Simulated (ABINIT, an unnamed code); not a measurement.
# Quasiparticle gap of AlN (P6_3/mmc) in ABINIT, part 3 of 3

How does a plane-wave GW calculation on AlN (P6_3/mmc) run from the first input to the gap?

ABINIT 10.8.3.22 (patched build); LDA and many-body steps on it, plane waves. Known limits of the many-body steps: not at the basis limit; coarse k mesh.

So far. Step 3 (Bands along the symmetry lines): The gap is 3.298 eV, as in the run before at this level. Step 4 (Empty states on the mesh, 3×3×2 mesh, 31 bands): On this mesh the gap is 3.298 eV.

### 5. Screening, 3×3×2 mesh, 27 bands, screening to 98 eV

The RPA dielectric matrix is built and inverted for each q.

This step: RPA screening on LDA, plane waves, norm-conserving pseudopotentials.

Contents of run.abi:

```
acell 3*1.0 Angstrom
rprim 
  3.312115741816 -0.000000000004 0.000000000000
  -1.656057870905 2.868376372688 0.000000000000
  0.000000000000 0.000000000000 4.187563000000
ntypat 2
znucl 13 7
natom 4
typat 1 1 2 2
xred 
  0.333333333333 0.666666666667 0.750000000000
  0.666666666667 0.333333333333 0.250000000000
  0.333333333333 0.666666666667 0.250000000000
  0.666666666667 0.333333333333 0.750000000000
pp_dirpath "pseudos"
pseudos "Al.upf, N.upf"
ecut 36
ngkpt 3 3 2
nshiftk 1
shiftk 0 0 0
kptopt 1
chksymbreak 0
istwfk *1
occopt 1
irdwfk 1
optdriver 3
nband 27
ecuteps 3.6
inclvkb 2
awtr 1
symchi 1
indata_prefix "in"
outdata_prefix "out"
tmpdata_prefix "tmp"
```

Run with:

```
> abinit run.abi > log
```

Numbers of over 12 decimals in the logs are rounded to 6 here.

The program printed:

```text
.Version 10.8.3.22 of ABINIT. v10.8.2 released Aug 2026.

 Symmetries : space group P6_3/m m c (#194); Bravais hP (primitive hexag.)
[... echo of the input left out ...]
== DATASET  1 ==================================================================
-   mpi_nproc: 1, omp_nthreads: -1 (-1 if OMP is not activated)

--- !DatasetInfo
iteration_state: {dtset: 1, }
dimensions: {natom: 4, nkpt: 6, mband: 27, nsppol: 1, nspinor: 1, nspden: 1, mpw: 2794, }
cutoff_energies: {ecut:  36.0, pawecutdg:  -1.0, }
electrons: {nelect:   1.60000000E+01, charge:   0.00000000E+00, occopt:   1.00000000E+00, tsmear:   1.00000000E-02, }

 SCREENING: Calculation of the susceptibility and dielectric matrices

 Based on a program developped by R.W. Godby, V. Olevano, G. Onida, and L. Reining.
 Incorporated in ABINIT by V. Olevano, G.-M. Rignanese, and M. Torrent.
.Using double precision arithmetic ; gwpc =  8

[... cell and pseudopotentials left out ...]
--------------------------------------------------------------------------------

 ==== K-mesh for the wavefunctions ====
 Number of points in the irreducible wedge :     6
[... list of points left out ...]
 Together with 24 symmetry operations and time-reversal symmetry
 yields    18 points in the full Brillouin Zone.

 ==== Q-mesh for the screening function ====
 Number of points in the irreducible wedge :     6
[... list of points left out ...]
 Together with 24 symmetry operations and time-reversal symmetry
 yields    18 points in the full Brillouin Zone.

 setmesh: FFT mesh size selected  =    24x   24x   30
          total number of points  =        17280

 vcoul_init : cutoff-mode = AUXILIARY_FUNCTION
 q-points for optical limit:   1
     1)      0.000010    0.000020    0.000030

- screening: taking advantage of time-reversal symmetry
- Maximum band index for partially occupied states nbvw = 8
- Remaining bands to be divided among processors   nbcw = 19
- Number of bands treated by each node ~19

 Number of electrons calculated from density =   16.0000; Expected =   16.0000
 average of density, n =  0.059596
 r_s =    1.5882
 omega_plasma =   23.5486 [eV]

 calculating chi0 at frequencies [eV] :
  1    0.000000E+00    0.000000E+00
  2    0.000000E+00    2.354864E+01

--------------------------------------------------------------------------------
  q-point number  1        q = ( 0.000000, 0.000000, 0.000000) [r.l.u.]
--------------------------------------------------------------------------------
[... chi0 elements left out ...]
 For q-point:  0.000010 0.000020 0.000030
  dielectric constant =   4.8977
  dielectric constant without local fields =   5.3221

  Average fulfillment of the sum rule on Im[epsilon] for q-point    1 :     34.50  [%]
[... wings left out ...]
  q-point number  2        q = ( 0.333333, 0.000000, 0.000000) [r.l.u.]
--------------------------------------------------------------------------------
[... chi0 elements left out ...]
  Average fulfillment of the sum rule on Im[epsilon] for q-point    2 :     52.94  [%]

 [... 4 further q-points ...]
```

This step gave:

```yaml
eps_infinity_with_local_fields_on_this_mesh_along_the_program_s_q_direction: 4.898
the_same_without_local_fields: 5.322
plasma_frequency: 23.55 eV
plane_waves_in_the_screening_matrix: 97
```

Local fields lower ε∞ by 8 %. On a Γ-centred mesh this coarse the value itself is usually too large, while a short band sum pulls it down.

### 6. Self-energy, 3×3×2 mesh, 27 bands, screening to 98 eV

The self-energy is evaluated for the states that the input lists, and the levels follow from it, in one-shot runs by the linearised quasiparticle equation.

This step: G0W0 on LDA, plane waves, norm-conserving pseudopotentials.

run.abi: that of step 5 with these lines changed.

```diff
@@ -25,8 +25,15 @@
 irdwfk 1
-optdriver 3
+optdriver 4
 nband 27
+gwcalctyp 0
+ecutsigx 36
+symsigma 1
+nkptgw 1
+kptgw 
+  0.0000000000 0.0000000000 0.0000000000
+bdgw 
+  6 10
 ecuteps 3.6
-inclvkb 2
-awtr 1
-symchi 1
+irdscr 1
+ppmodel 1
 indata_prefix "in"
```

Run with:

```
> abinit run.abi > log
```

The program printed:

```text
.Version 10.8.3.22 of ABINIT. v10.8.2 released Aug 2026.

 Symmetries : space group P6_3/m m c (#194); Bravais hP (primitive hexag.)
[... echo of the input left out ...]
== DATASET  1 ==================================================================
-   mpi_nproc: 1, omp_nthreads: -1 (-1 if OMP is not activated)

--- !DatasetInfo
iteration_state: {dtset: 1, }
dimensions: {natom: 4, nkpt: 6, mband: 27, nsppol: 1, nspinor: 1, nspden: 1, mpw: 2794, }
cutoff_energies: {ecut:  36.0, pawecutdg:  -1.0, }
electrons: {nelect:   1.60000000E+01, charge:   0.00000000E+00, occopt:   1.00000000E+00, tsmear:   1.00000000E-02, }

 SIGMA: Calculation of the GW corrections

 Based on a program developped by R.W. Godby, V. Olevano, G. Onida, and L. Reining.
 Incorporated in ABINIT by V. Olevano, G.-M. Rignanese, and M. Torrent.
.Using double precision arithmetic ; gwpc =  8

[... cell and pseudopotentials left out ...]
--------------------------------------------------------------------------------

 ==== K-mesh for the wavefunctions ====
 Number of points in the irreducible wedge :     6
[... list of points left out ...]
 Together with 24 symmetry operations and time-reversal symmetry
 yields    18 points in the full Brillouin Zone.

 ==== Q-mesh for screening function ====
 Number of points in the irreducible wedge :     6
[... list of points left out ...]
 Together with 24 symmetry operations and time-reversal symmetry
 yields    18 points in the full Brillouin Zone.

 vcoul_init : cutoff-mode = AUXILIARY_FUNCTION
 q-points for optical limit:   1
     1)      0.000010    0.000020    0.000030
 setmesh: FFT mesh size selected  =    36x   36x   48
          total number of points  =        62208

 Number of electrons calculated from density =   16.0000; Expected =   16.0000
 average of density, n =  0.059596
 r_s =    1.5882
 omega_plasma =   23.5486 [eV]

 === KS Band Gaps ===
  >>>> For spin  1
   Minimum direct gap =   3.2978 [eV], located at k-point      :   0.0000  0.0000  0.0000
   Fundamental gap    =   3.2978 [eV], Top of valence bands at :   0.0000  0.0000  0.0000
                                       Bottom of conduction at :   0.0000  0.0000  0.0000
 SIGMA fundamental parameters:
 PLASMON POLE MODEL  1
 number of plane-waves for SigmaX                 2763
 number of plane-waves for SigmaC and W             97
 number of plane-waves for wavefunctions          2763
 number of bands                                    27
 number of independent spin polarizations            1
 number of spinorial components                      1
 number of k-points in IBZ                           6
 number of q-points in IBZ                           6
 number of symmetry operations                      24
 number of k-points in BZ                           18
 number of q-points in BZ                           18
 number of frequencies for dSigma/dE                 9
 frequency step for dSigma/dE [eV]                0.25
 number of omega for Sigma on real axis              0
 max omega for Sigma on real axis  [eV]           0.00
 zcut for avoiding poles [eV]                     0.10

 EPSILON^-1 parameters (SCR file):
 dimension of the eps^-1 matrix on file             97
 dimension of the eps^-1 matrix used                97
 number of plane-waves for wavefunctions          2763
 number of bands                                    27
 number of q-points in IBZ                           6
 number of frequencies                               2
 number of real frequencies                          1
 number of imag frequencies                          1

 matrix elements of self-energy operator (all in [eV])

 Perturbative Calculation

--- !SelfEnergy_ee
iteration_state: {dtset: 1, }
kpoint     : [   0.000,    0.000,    0.000, ]
spin       : 1
KS_gap     :    3.298
QP_gap     :    4.434
Delta_QP_KS:    1.136
data: !SigmaeeData |
     Band     E0 <VxcDFT>   SigX SigC(E0)      Z dSigC/dE  Sig(E)    E-E0       E
        6   5.877 -16.550 -20.610   4.039   0.796  -0.256 -16.567  -0.017   5.859
        7   5.877 -16.550 -20.610   4.039   0.796  -0.256 -16.567  -0.017   5.859
        8   7.479 -17.371 -20.916   3.797   0.799  -0.251 -17.169   0.202   7.681
        9  10.777 -12.544  -7.617  -3.302   0.823  -0.215 -11.206   1.338  12.114
       10  11.740 -10.531  -5.315  -3.508   0.836  -0.196  -9.103   1.428  13.167

== END DATASET(S) ==============================================================
================================================================================

 -outvars: echo values of variables after computation  --------
           etotal      0.0000000000E+00
            nband          27
             nkpt           6
          spgroup         194
 [... the other variables as echoed above ...]

 Calculation completed.
```

Numbers from this step:

- G0W0 gap on the points computed: 4.433 eV
- starting gap on the mesh: 3.298 eV
- k of the valence top: 0, 0, 0
- k of the conduction bottom: 0, 0, 0
- Z at the valence top: 0.799
- Z at the conduction bottom: 0.823
- least direct G0W0 gap on the computed points: 4.433 eV

The gap on the mesh goes from 3.30 eV to 4.43 eV, a correction of +1.14 eV.

Limits: finite bands, cutoff and mesh; coarse k mesh. v1 is the top filled band, c1 the lowest empty one. Levels before and after the correction, in eV, zero at the valence-band top of each column:

```
           conduction bottom  valence top
Kohn-Sham               3.30         0.00
     G0W0               4.43         0.00
```

```
             level  energy (eV)
Kohn-Sham  Γ v3-v2       -1.602
Kohn-Sham     Γ v1        0.000
Kohn-Sham     Γ c1        3.298
Kohn-Sham     Γ c2        4.261
     G0W0  Γ v3-v2       -1.822
     G0W0     Γ v1        0.000
     G0W0     Γ c1        4.433
     G0W0     Γ c2        5.486
```

### 8. Results

```yaml
lda_gap: 3.30 eV, direct
g0w0_gap_on_the_mesh: 4.43 eV
gw_settings: 3×3×2 mesh, 27 bands, screening to 98 eV, Godby-Needs plasmon pole
known_limits: not at the basis limit; coarse k mesh
```

In words: G0W0 moves the gap on the mesh from 3.30 eV to 4.43 eV (+1.14 eV), with Z of 0.80 and 0.82 at the edges. Local fields lower the RPA ε∞ on this mesh from 5.32 to 4.90; a Γ-centred mesh this coarse tends to raise both, most where the direct gap is narrow, while a short band sum lowers them. Only 1 of the mesh's irreducible points was corrected, so a valley elsewhere could overtake. The dearest step here is «bands along the symmetry lines». Bands and cutoff are finite, so the gap is not at the basis limit. The miss can reach some tenths of an eV and take either sign; the mesh is an error of its own. In the G0W0 run levels were corrected at 1 k point alone, so a gap called «on the mesh» is the least over those, and an edge elsewhere would be missed. The 3×3×2 mesh is coarse for this cell, which bears on the long-range parts of exchange and screening.

[Paths, hosts, dates, memory and timing lines, banners, echoed tables and standing remarks are left out of the program output.]

[Logs are printed without paths, hosts, clocks, repeated set-up lines and the standing remarks that a program may print on its own settings, such as how far it seeks lower states.]

[Runs of the session that timed out or met a known fault of the program may be left out.]

[Hosts, paths, dates, database ids (printed as entryN), source tags and the programs' standing remarks are cut or masked in the printed files.]

[G0W0 gaps are taken among the corrected bands and points alone; a level outside them can change the order at an edge.]

[Where the unnamed code stands beside ABINIT at settings called matched, ABINIT's density can come from a denser mesh and the files from another edition; pairs whose starting gaps differed by over 0.03 eV were left out, so agreement reads better than it is.]
